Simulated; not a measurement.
## V_Zn-H2 in ZnO (P6_3mc), charge 0

One charge state (0) of a complex in ZnO (P6_3mc), run in a cell of 72 host atoms with 1 Zn taken out and 2 H put in.

Calculated with an electronic-structure code; plane-wave PAW DFT, r2SCAN; relaxation and single points of a defect supercell.

## (1) Starting point

The cell holds 73 atoms: 35 Zn, 36 O and 2 H. Cell: a = 9.705 Å, b = 9.705 Å, c = 10.424 Å, α = 90.0°, β = 90.0°, γ = 120.0°. It derives from ZnO (space group P6_3mc). Nearest the centre at fractional (0.444, 0.556, 0.500): H73 at 0.97 Å, H72 at 0.97 Å, O11 at 1.97 Å, O42 at 1.97 Å, O35 at 1.97 Å, O39 at 1.98 Å, Zn40 at 3.21 Å, Zn9 at 3.21 Å.

Structure file:

```xyz
73
Lattice="9.7047 0.0000 0.0000 -4.8523 8.4045 0.0000 0.0000 0.0000 10.4244" Properties=species:S:1:pos:R:3 pbc="T T T"
Zn    1.6174    0.9338    2.6083
Zn    0.0000    1.8677    0.0022
O     1.6174    0.9338    4.5862
O     0.0000    1.8677    1.9801
Zn    1.6174    0.9338    7.8205
Zn    0.0000    1.8677    5.2144
O     1.6174    0.9338    9.7984
O     0.0000    1.8677    7.1923
Zn    0.0000    3.7353    2.6083
Zn   -1.6174    4.6692    0.0022
O     0.0000    3.7353    4.5862
O    -1.6174    4.6692    1.9801
Zn    0.0000    3.7353    7.8205
Zn   -1.6174    4.6692    5.2144
O     0.0000    3.7353    9.7984
O    -1.6174    4.6692    7.1923
Zn   -1.6174    6.5368    2.6083
Zn   -3.2349    7.4707    0.0022
O    -1.6174    6.5368    4.5862
O    -3.2349    7.4707    1.9801
Zn   -1.6174    6.5368    7.8205
Zn   -3.2349    7.4707    5.2144
O    -1.6174    6.5368    9.7984
O    -3.2349    7.4707    7.1923
Zn    4.8523    0.9338    2.6083
Zn    3.2349    1.8677    0.0022
O     4.8523    0.9338    4.5862
O     3.2349    1.8677    1.9801
Zn    4.8523    0.9338    7.8205
Zn    3.2349    1.8677    5.2144
O     4.8523    0.9338    9.7984
O     3.2349    1.8677    7.1923
Zn    3.2349    3.7353    2.6083
Zn    1.6174    4.6692    0.0022
O     3.2349    3.7353    4.5862
O     1.6174    4.6692    1.9801
Zn    3.2349    3.7353    7.8205
O     3.2349    3.7353    9.7984
O     1.6174    4.6692    7.1923
Zn    1.6174    6.5368    2.6083
Zn    0.0000    7.4707    0.0022
O     1.6174    6.5368    4.5862
O     0.0000    7.4707    1.9801
Zn    1.6174    6.5368    7.8205
Zn    0.0000    7.4707    5.2144
O     1.6174    6.5368    9.7984
O     0.0000    7.4707    7.1923
Zn    8.0872    0.9338    2.6083
Zn    6.4698    1.8677    0.0022
O     8.0872    0.9338    4.5862
O     6.4698    1.8677    1.9801
Zn    8.0872    0.9338    7.8205
Zn    6.4698    1.8677    5.2144
O     8.0872    0.9338    9.7984
O     6.4698    1.8677    7.1923
Zn    6.4698    3.7353    2.6083
Zn    4.8523    4.6692    0.0022
O     6.4698    3.7353    4.5862
O     4.8523    4.6692    1.9801
Zn    6.4698    3.7353    7.8205
Zn    4.8523    4.6692    5.2144
O     6.4698    3.7353    9.7984
O     4.8523    4.6692    7.1923
Zn    4.8523    6.5368    2.6083
Zn    3.2349    7.4707    0.0022
O     4.8523    6.5368    4.5862
O     3.2349    7.4707    1.9801
Zn    4.8523    6.5368    7.8205
Zn    3.2349    7.4707    5.2144
O     4.8523    6.5368    9.7984
O     3.2349    7.4707    7.1923
H     1.6175    5.5901    4.9046
H     0.8199    4.2087    4.9046
```

Screening for the image-charge correction: ε∞ = (5.30, 5.30, 5.34), ε0 = (10.07, 10.07, 10.93), from a response run on this crystal (DFPT, PBEsol) at that run's own cell.

The cell's shortest repeat is 9.7 Å.

## (2) Relaxation, r2SCAN

Each atom starts 0.05 Å or so off its site in a random direction: a symmetric start keeps its symmetry, and would miss off-centre moves and Jahn–Teller distortions. Forces are taken at one point at (¼, ¼, ¼).

q0.relax/input.yaml reads:

```yaml
crystal:
  lattice:
    - [3.23489549, 0.0, 0.0]
    - [-1.61744775, 2.80150168, 0.0]
    - [0.0, 0.0, 5.2122085]
  atoms:
    - { symbol: Zn, position: [0.66666667, 0.33333333, 0.50041752] }
    - { symbol: Zn, position: [0.33333333, 0.66666667, 0.00041752] }
    - { symbol: O, position: [0.66666667, 0.33333333, 0.87989248] }
    - { symbol: O, position: [0.33333333, 0.66666667, 0.37989248] }
  supercell: [3, 3, 2]
  defects:
    - { vacancy: 37 }
    - { interstitial: { symbol: H, position: [0.499234, 0.665134, 0.470494] } }
    - { interstitial: { symbol: H, position: [0.334866, 0.500766, 0.470494] } }
basis:
  ecutwfc: 500
  xc_grid: 2
hamiltonian:
  xc: r2scan
  pseudopotentials: { kind: paw, paw: { folder: soft_1 } }
kpoints:
  mp_grid: { grid: [1, 1, 1], shift: [0.25, 0.25, 0.25] }
scf:
  occupations: { method: fixed }
  max_iter: 100
output:
  forces: true
  charged_corrections:
    epsilon: [5.3, 5.3, 5.34]
    static_epsilon: [10.07, 10.07, 10.93]
    defect_position: [0.444444, 0.555556, 0.500209]
relax:
  f_tol: 0.02
  max_steps: 80
  random_displacement: { amplitude: 0.05, seed: 2389 }
checkpoint:
  write: "../q0.relax.run"
  compress: false
  write_wavefunctions: true
  write_every: 100000
```

Started as:

```sh
$ dft run input.yaml --threads 4 --pin off --max-ram 15073MiB --backend cpu --events-out ev --progress --plain --runs-dir out
```

Numbers of over 12 decimals in the logs are rounded to 6 here.

Output:

```text
[... repeated set-up lines and file paths are left out, and long positions are rounded to six places ...]
Engine: dft, aarch64-unknown-linux-gnu
Pseudopotentials: kind: paw
Pseudopotential: Zn, paw, valence charge 12, recommended cutoff 500 eV (meta_gga), soft_1/Zn.paw
Pseudopotential: O, paw, valence charge 6, recommended cutoff 500 eV (meta_gga), soft_1/O.paw
Pseudopotential: H, paw, valence charge 1, recommended cutoff 500 eV (meta_gga), soft_1/H.paw
Functional definition: r2SCAN
  parameter k0 = 0.174
  parameter k1 = 0.065
  parameter a1 = 4.9479
  exchange = r2scan_x(k0 = k0, k1 = k1, a1 = a1)
  correlation = r2scan_c
Crystal: 73 atoms, lattice volume = 850.248 Å³
Basis set: ecut = 500 eV, 21561 PW (Γ), exchange–correlation on 144×144×160 points (8 copies of the dense FFT grid, shifted against one another)
Bands: 392, of which v1, the nominal top of the filled ones, is band 319 counted from 1 (318 counted from 0)
Symmetry: 1 space group operations
k-points: 1
Non-local potential: Zn, projectors of the file, l = 0: 2, l = 1: 2, l = 2: 3, l = 3: 1
Non-local potential: O, projectors of the file, l = 0: 2, l = 1: 2, l = 2: 1
Non-local potential: H, projectors of the file, l = 0: 2, l = 1: 1
PAW form: soft (Blöchl's): semilocal exchange-correlation on the pseudo side does not see the compensation charge
PAW frozen core: Zn, regenerated for the run's functional (the file was generated under x = pbe(κ = 0.804, μ = 0.219515), c = pbe(β = 0.066725))
PAW frozen core: O, regenerated for the run's functional (the file was generated under x = pbe(κ = 0.804, μ = 0.219515), c = pbe(β = 0.066725))
PAW one-centre angular grid: Zn, 590 points (default); XC on 160 Gauss nodes
PAW one-centre angular grid: O, 302 points (default); XC on 160 Gauss nodes
PAW one-centre angular grid: H, 302 points (default); XC on 160 Gauss nodes
Initial density: superposition of atomic densities (chi_scale 0.1, normalization cell, long waves kept (reshape's long-wave potential 0.34 eV rms))
Initial wavefunctions: pseudopotential atomic-orbital guess
Functional: x = r2scan, c = r2scan; τ floored in thin density (d = 2e-4 eV/Å³)
SCF iter   1: F=—  HF=-136941.048074 eV  |F-HF|=—  |Δ(HF+E_count)|=         —  Δρ=1.25e-1  dr2=7.33e1  dr2_τ=1.66e0  ethr=3.10e-3  ⟨swp⟩=4.0  Hψ=1425  notcnv=0  defer=70
preconditioner: auto → Resta (q_TF=auto, 2.601 Å⁻¹)  ε∞=5.6  [insulator: Δε(μ)=2.422 eV  Ē_g=15.012 eV  n_scr=242 (ndim 8)  ℏωp=32.2 eV  f_vac=0.001  ε∞_Penn≈5.6]
SCF iter   2: F=—  HF=-136922.649393 eV  |F-HF|=—  |Δ(HF+E_count)|=    1.84e1  Δρ=3.09e-2  dr2=7.92e0  dr2_τ=3.28e-1  ethr=3.10e-3  ⟨swp⟩=3.0  Hψ=718  notcnv=0  defer=70
SCF iter   3: F=—  HF=-136921.562722 eV  |F-HF|=—  |Δ(HF+E_count)|=    1.09e0  Δρ=2.16e-2  dr2=3.61e0  dr2_τ=7.70e-2  ethr=1.24e-3  ⟨swp⟩=2.0  Hψ=710  notcnv=0  defer=70
SCF iter   4: F=—  HF=-136921.447736 eV  |F-HF|=—  |Δ(HF+E_count)|=   1.15e-1  Δρ=8.85e-3  dr2=3.81e-1  dr2_τ=1.16e-2  ethr=5.66e-4  ⟨swp⟩=3.0  Hψ=648  notcnv=0  defer=71
SCF iter   5: F=—  HF=-136921.644954 eV  |F-HF|=—  |Δ(HF+E_count)|=   1.97e-1  Δρ=3.86e-3  dr2=9.98e-2  dr2_τ=5.08e-3  ethr=5.98e-5  ⟨swp⟩=3.0  Hψ=748  notcnv=0  defer=71
SCF iter   6: F=—  HF=-136921.618722 eV  |F-HF|=—  |Δ(HF+E_count)|=   2.62e-2  Δρ=1.53e-3  dr2=1.07e-2  dr2_τ=2.64e-4  ethr=1.56e-5  ⟨swp⟩=2.0  Hψ=646  notcnv=0  defer=71
SCF iter   7: F=—  HF=-136921.622146 eV  |F-HF|=—  |Δ(HF+E_count)|=   3.42e-3  Δρ=4.77e-4  dr2=1.36e-3  dr2_τ=4.45e-5  ethr=1.67e-6  ⟨swp⟩=2.0  Hψ=646  notcnv=0  defer=71
SCF iter   8: F=—  HF=-136921.622824 eV  |F-HF|=—  |Δ(HF+E_count)|=   6.78e-4  Δρ=3.49e-4  dr2=5.55e-4  dr2_τ=1.83e-5  ethr=2.14e-7  ⟨swp⟩=3.0  Hψ=660  notcnv=0  defer=70
SCF iter   9: F=—  HF=-136921.622557 eV  |F-HF|=—  |Δ(HF+E_count)|=   2.67e-4  Δρ=6.62e-5  dr2=3.45e-5  dr2_τ=1.19e-6  ethr=8.70e-8  ⟨swp⟩=3.0  Hψ=611  notcnv=0  defer=70
SCF iter  10: F=-136921.622558 eV  HF=-136921.622564 eV  |F-HF|=5.97e-6  |Δ(HF+E_count)|=   7.07e-6  Δρ=3.41e-5  dr2=7.67e-6  dr2_τ=7.47e-7  ethr=1.57e-9  ⟨swp⟩=5.0  Hψ=1344  notcnv=0
SCF 1 converged in 10 iterations: F = -136921.622558 eV  dr2 = 7.67e-6
  greatest PAW one-centre occupation: 0.987 electrons in one spin orbital (limit 2), on the Zn atom at site 5 (counted from 0), in its partial waves of l = 2
relax step   1: F+E_penalty+E_count = -136921.62255803 eV  Δ(F+E_penalty+E_count) = +0.000e0 eV  max|allowed force component| = 1.695e0 eV/Å  Δτ_max = 0.0000 Å  (10 SCF iters, dr2 threshold 1.00e-5 eV, accepted)
[... the SCF cycles and remarks between the steps are left out from here to the last step ...]
relax step   2: F+E_penalty+E_count = -136922.66949508 eV  Δ(F+E_penalty+E_count) = -1.047e0 eV  max|allowed force component| = 1.029e0 eV/Å  Δτ_max = 0.1953 Å  (7 SCF iters, dr2 threshold 1.00e-4 eV, accepted)
relax step   3: F+E_penalty+E_count = -136923.24448565 eV  Δ(F+E_penalty+E_count) = -5.750e-1 eV  max|allowed force component| = 5.505e-1 eV/Å  Δτ_max = 0.0760 Å  (7 SCF iters, dr2 threshold 6.62e-5 eV, accepted)
relax step   4: F+E_penalty+E_count = -136923.29967143 eV  Δ(F+E_penalty+E_count) = -5.519e-2 eV  max|allowed force component| = 5.312e-2 eV/Å  Δτ_max = 0.0344 Å  (5 SCF iters, dr2 threshold 8.68e-5 eV, accepted)
relax step   5: F+E_penalty+E_count = -136923.29968221 eV  Δ(F+E_penalty+E_count) = -1.078e-5 eV  max|allowed force component| = 5.304e-2 eV/Å  Δτ_max = 0.0000 Å  (5 SCF iters, accepted)
relax step   6: F+E_penalty+E_count = -136923.30138384 eV  Δ(F+E_penalty+E_count) = -1.702e-3 eV  max|allowed force component| = 2.407e-2 eV/Å  Δτ_max = 0.0270 Å  (7 SCF iters, accepted)
SCF iter   1: F=—  HF=-136923.300688 eV  |F-HF|=—  |Δ(HF+E_count)|=         —  Δρ=2.40e-4  dr2=1.54e-4  dr2_τ=1.22e-3  ethr=2.67e-7  ⟨swp⟩=5.0  Hψ=1114  notcnv=0  defer=71
SCF iter   2: F=—  HF=-136923.300949 eV  |F-HF|=—  |Δ(HF+E_count)|=   2.61e-4  Δρ=1.29e-4  dr2=4.15e-5  dr2_τ=5.06e-6  ethr=2.41e-8  ⟨swp⟩=2.0  Hψ=745  notcnv=0  defer=67
SCF iter   3: F=—  HF=-136923.301658 eV  |F-HF|=—  |Δ(HF+E_count)|=   7.09e-4  Δρ=2.67e-5  dr2=3.75e-6  dr2_τ=5.56e-7  ethr=6.50e-9  ⟨swp⟩=3.0  Hψ=645  notcnv=0  defer=67
SCF iter   4: F=—  HF=-136923.301659 eV  |F-HF|=—  |Δ(HF+E_count)|=   8.98e-7  Δρ=1.07e-5  dr2=7.20e-7  dr2_τ=7.81e-8  ethr=5.87e-10  ⟨swp⟩=2.0  Hψ=644  notcnv=0  defer=67
SCF iter   5: F=—  HF=-136923.301659 eV  |F-HF|=—  |Δ(HF+E_count)|=   5.88e-8  Δρ=4.58e-6  dr2=1.72e-7  dr2_τ=6.39e-9  ethr=1.13e-10  ⟨swp⟩=2.0  Hψ=644  notcnv=0  defer=67
SCF iter   6: F=-136923.301659 eV  HF=-136923.301659 eV  |F-HF|=8.08e-8  |Δ(HF+E_count)|=   6.11e-8  Δρ=3.56e-6  dr2=7.18e-8  dr2_τ=3.58e-9  ethr=1.57e-11  ⟨swp⟩=5.0  Hψ=1318  notcnv=0
SCF 7 converged in 6 iterations: F = -136923.301659 eV  dr2 = 7.18e-8
relax step   7: F+E_penalty+E_count = -136923.30165942 eV  Δ(F+E_penalty+E_count) = -2.756e-4 eV  max|allowed force component| = 5.002e-3 eV/Å  Δτ_max = 0.0068 Å  (6 SCF iters, accepted)
NSCF: frozen V_eff on 1 k-points
the band table was solved once a step of the walk had ended and its energy, with any forces and stress, was formed, with the checks that follow a solve (1540 applications of the Hamiltonian). They found nothing against the state; [...]
iter 1 solved again at ethr=1.13e-11 eV; its pass at ethr=3.10e-3 eV (dr2=7.18e-8 eV) is discarded
SCF iter   1: F=—  HF=-136923.301659 eV  |F-HF|=—  |Δ(HF+E_count)|=         —  Δρ=3.56e-6  dr2=7.18e-8  dr2_τ=3.58e-9  ethr=1.13e-11  ⟨swp⟩=1.0  Hψ=1088  notcnv=0
SCF iter   2: F=-136923.301659 eV  HF=-136923.301659 eV  |F-HF|=5.03e-9  |Δ(HF+E_count)|=   2.26e-8  Δρ=9.87e-7  dr2=1.20e-8  dr2_τ=9.19e-10  ethr=1.12e-11  ⟨swp⟩=4.0  Hψ=1254  notcnv=0
SCF 8 converged in 2 iterations: F = -136923.301659 eV  dr2 = 1.20e-8
NSCF: frozen V_eff on 1 k-points
the band table was solved once a step of the walk had ended and its energy, with any forces and stress, was formed, with the checks that follow a solve (1119 applications of the Hamiltonian). They found nothing against the state; [...]
SCF converged after 2 iterations
Free energy (F): -136923.301659 eV
Harris-Foulkes:  -136923.301659 eV  (|F-HF|=5.03e-9)
Internal energy: -136923.301659 eV  (E = F + TS)
E sigma→0 (E₀):  -136923.301659 eV
Fermi energy:    6.559692 eV
--- Per-component energies (eV) ---
  E_band       = 685.185740
  E_kinetic    = 11219.650173
  E_local      = -79343.078446  (includes V_loc(G=0)·N_el)
  E_nonlocal   = 30985.039015
  E_hartree    = 29994.608899
  E_xc         = -4992.151656
  E_vxc        = -5460.017239  (∫ρ·V_xc dr)
  E_paw        = -73089.302263  (= ΣΔE_a)
  E_vpaw       = -17028.491993  (= ΣTr[D̂ρ^β])
  E_aug_tail   = 0.011615  (compensation charges beyond the density's cutoff)
  E_vtau       = 322.856258  (kinetic-family band-sum trace: ∫τ·v_τ [+ j·A + Jᵃ·Aᵃ] dr)
  E_ewald      = -51690.537526
  E_core_change = -7.541471  (= ΣΔE_core)
  E_smearing   = -0.000000  (= −TS)
  E_closure    = 0.000000  (closes the sum)
  Σ components = -136923.301659   (vs F -136923.301659, Δ=0.00e0)
--- Forces (eV/Å), atoms counted from 1 ---
  atom   1  Zn    -0.00018375     0.00015348    -0.00080902
  atom   2  Zn     0.00125500     0.00047697    -0.00256982
  [... 6 atoms left out ...]
  atom   9  Zn     0.00012414    -0.00129912    -0.00160604
  [... 1 atom left out ...]
  atom  11  O     -0.00462563    -0.00153958     0.00292769
  [... 1 atom left out ...]
  atom  13  Zn     0.00217264    -0.00368462    -0.00234380
  [... 21 atoms left out ...]
  atom  35  O     -0.00172194     0.00079683     0.00250792
  [... 3 atoms left out ...]
  atom  39  O      0.00030458     0.00201965     0.00328059
  atom  40  Zn     0.00123703     0.00154519    -0.00403841
  [... 1 atom left out ...]
  atom  42  O     -0.00215695     0.00067182     0.00343428
  [... 1 atom left out ...]
  atom  44  Zn     0.00319795    -0.00218292    -0.00148491
  [... 27 atoms left out ...]
  atom  72  H     -0.00078802    -0.00352826    -0.00240206
  atom  73  H      0.00370415     0.00333486    -0.00301710
  max |Σ_I F_I| component: 6.15e-3 eV/Å
--- Band table (eV) ---
  k-point 0: bands = ["-14.0230", "-13.8975", "-12.2826", "-12.1704", [... 384 left out ...] "17.5765", "17.6103", "17.6448", "17.7023"]
--- Relaxed structure (7 steps of the walk, 7 accepted, 0 SCFs on fresh bases) ---
  F+E_penalty+E_count = -136923.30165942 eV   max|allowed force component| = 5.002e-3 eV/Å
  atoms:
    - { symbol: Zn, position: [0.223876, 0.110869, 0.249750] }
    - { symbol: Zn, position: [0.111077, 0.222525, -0.000264] }
    [... 6 atoms left out ...]
    - { symbol: Zn, position: [0.225241, 0.444406, 0.243582] }
    [... 1 atom left out ...]
    - { symbol: O, position: [0.218250, 0.439131, 0.440326] }
    [... 1 atom left out ...]
    - { symbol: Zn, position: [0.226852, 0.447291, 0.748447] }
    [... 21 atoms left out ...]
    - { symbol: O, position: [0.554078, 0.446233, 0.437701] }
    [... 3 atoms left out ...]
    - { symbol: O, position: [0.441393, 0.559016, 0.685913] }
    - { symbol: Zn, position: [0.555836, 0.774941, 0.243665] }
    [... 1 atom left out ...]
    - { symbol: O, position: [0.561267, 0.782165, 0.440382] }
    [... 1 atom left out ...]
    - { symbol: Zn, position: [0.553143, 0.773581, 0.748436] }
    [... 27 atoms left out ...]
    - { symbol: H, position: [0.522530, 0.677425, 0.478642] }
    - { symbol: H, position: [0.323008, 0.477792, 0.478532] }
```

Wall time 3.7 min (4 threads of Arm Neoverse V2, shared host); peak memory 2.8 GiB.

Relaxation path:

| step | energy less that of the first step (eV) | largest force component (eV/Å) |
| --- | --- | --- |
| 1 | 0.0000 | 1.6945 |
| 2 | -1.0469 | 1.0289 |
| 3 | -1.6219 | 0.5505 |
| 4 | -1.6771 | 0.0531 |
| 5 | -1.6771 | 0.0530 |
| 6 | -1.6788 | 0.0241 |
| 7 | -1.6791 | 0.0050 |

The atoms that moved most (Å, from the sites as typed, ahead of the random displacement, the mean shift of all atoms taken out):

| atom | dx | dy | dz | length |
| --- | --- | --- | --- | --- |
| H72 | 0.168 | 0.101 | 0.085 | 0.213 |
| H73 | -0.002 | -0.196 | 0.083 | 0.213 |
| Zn37 | -0.071 | 0.042 | -0.103 | 0.132 |
| Zn69 | 0.091 | 0.048 | 0.037 | 0.109 |
| Zn6 | 0.004 | -0.102 | 0.037 | 0.108 |
| Zn9 | 0.031 | -0.003 | -0.069 | 0.076 |
| Zn40 | 0.018 | -0.026 | -0.069 | 0.076 |
| Zn30 | -0.018 | 0.072 | -0.013 | 0.075 |

The largest force component ends at 0.0050 eV/Å, within the tolerance of 0.02 eV/Å. The energy fell by 1.68 eV, counted from the randomly displaced start.

The atoms nearest to the centre after the run:

| atom | distance (Å) |
| --- | --- |
| H73 | 1.058 |
| H72 | 1.062 |
| O39 | 1.937 |
| O35 | 1.952 |
| O11 | 2.001 |
| O42 | 2.004 |
| Zn37 | 3.073 |
| Zn30 | 3.161 |
| Zn61 | 3.162 |
| Zn13 | 3.169 |
| Zn44 | 3.171 |
| Zn33 | 3.177 |

Neighbours of the added atoms: H72: O42 0.98, H73 1.94, O39 2.39 Å; H73: O11 0.98, H72 1.94, O39 2.39 Å.

(Continued in part 2 of 2.)

[Logs are printed without paths, hosts, clocks, repeated set-up lines and the standing remarks that a program may print on its own settings, such as how far it seeks lower states.]

[Hosts, paths, dates, database ids (printed as entryN), source tags and the programs' standing remarks are cut or masked in the printed files.]

[A defect's name tells the site on which it was built; relaxed atoms can leave that site.]

[For some hosts the program warned that the k-mesh of the response run may be too coarse for force constants and the static dielectric constant; such warnings are not shown here.]
